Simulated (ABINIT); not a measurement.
# Calculated records

```json
{"subject": "ZnWO4 (P2/c): G0W0 with ABINIT, start to end", "lattice_ang": [[4.6986, 0.0, 0.0], [0.0, 5.7293, 0.0], [-0.053, 0.0, 4.9364]], "atoms": [["Zn", 0.5, 0.684, 0.25], ["Zn", 0.5, 0.316, 0.75], ["W", 0.0, 0.1826, 0.25], ["W", 0.0, 0.8174, 0.75], ["O", 0.2169, 0.1051, 0.9363], ["O", 0.7831, 0.1051, 0.5637], ["O", 0.7831, 0.8949, 0.0637], ["O", 0.2169, 0.8949, 0.4363], ["O", 0.2565, 0.3777, 0.3996], ["O", 0.7435, 0.3777, 0.1004], ["O", 0.7435, 0.6223, 0.6004], ["O", 0.2565, 0.6223, 0.8996]], "method": "RPA screening on PBEsol with spin-orbit coupling, plane waves, norm-conserving pseudopotentials (and 2 further levels or steps)", "program": "ABINIT 10.8.3", "settings_of_one_run": "cutoff 38 Ha, PseudoDojo fully relativistic 0.4 standard, norm-conserving, potential set dojo-fr-pbesol-0.4-standard, ngkpt (2, 2, 2), nband 246, ecuteps 3.6 Ha, shiftk (0, 0, 0), symchi 1, awtr 1, gwmem 10, frequency ppm, 2×2×2 k-mesh", "notes": "The program’s warnings: Neglecting <n,k|[Vnl,iqr]|m,k> and nproc spkpt=  >= nkpt= * nsppol=. The cell and positions come from the Crystallography Open Database and are kept as given unless a step says otherwise. Limits: screening head approximate; d shell near the gap, gap tends to lie low. Only 2 of the mesh’s irreducible points were corrected, so a valley elsewhere could overtake. Bands and cutoff are finite, so the gap is not at the basis limit. The miss can reach some tenths of an eV and take either sign; the mesh is an error of its own. The 2×2×2 mesh is coarse for this cell, which bears on the long-range parts of exchange and screening.", "results": {"pbesol_gap": "2.91 eV, indirect (only 8 meV under the direct gap)", "g0w0_gap_on_the_mesh": "4.80 eV", "gw_settings": "2×2×2 mesh, 246 bands, screening to 98 eV, Godby-Needs plasmon pole", "known_limits": "not at the basis limit; screening head approximate; d shell near the gap, gap tends to lie low; coarse k mesh"}}
```

Measured cost of this study's runs, whether or not they are used above (ABINIT, PBEsol, spin-orbit, ZnWO4, 12 atoms, cutoff 38 Ha), on shared hosts:

| run | k-mesh | bands | screening cutoff | frequencies | hardware | wall time |
| --- | --- | --- | --- | --- | --- | --- |
| SCF | 4×4×4 | – | – | – | 16 MPI ranks of Arm Neoverse V1 | 18 min |
| bands | – | – | – | – | 16 MPI ranks of Arm Neoverse V1 | 12 min |
| states at fixed density | 2×2×2 | 270 | – | – | 8 MPI ranks × 2 threads of Arm Neoverse V1 | 6.7 min |
| screening | 2×2×2 | 246 | 3.6 Ha | plasmon pole | 16 MPI ranks of Arm Neoverse V1 | 3.8 min |
| G0W0 self-energy | 2×2×2 | 246 | 3.6 Ha | plasmon pole | 16 MPI ranks of Arm Neoverse V1 | 41 s |

Each time is that of one step. Some steps read the files of earlier runs, which need not all be listed here.

[Paths, hosts, dates, memory and timing lines, banners, echoed tables and standing remarks are left out of the program output.]

[Logs are printed without paths, hosts, clocks, repeated set-up lines and the standing remarks that a program may print on its own settings, such as how far it seeks lower states.]

[Runs of the session that timed out or met a known fault of the program may be left out.]

[Hosts, paths, dates, database ids (printed as entryN), source tags and the programs' standing remarks are cut or masked in the printed files.]

[G0W0 gaps are taken among the corrected bands and points alone; a level outside them can change the order at an edge.]

[Where the unnamed code stands beside ABINIT at settings called matched, ABINIT's density can come from a denser mesh and the files from another edition; pairs whose starting gaps differed by over 0.03 eV were left out, so agreement reads better than it is.]
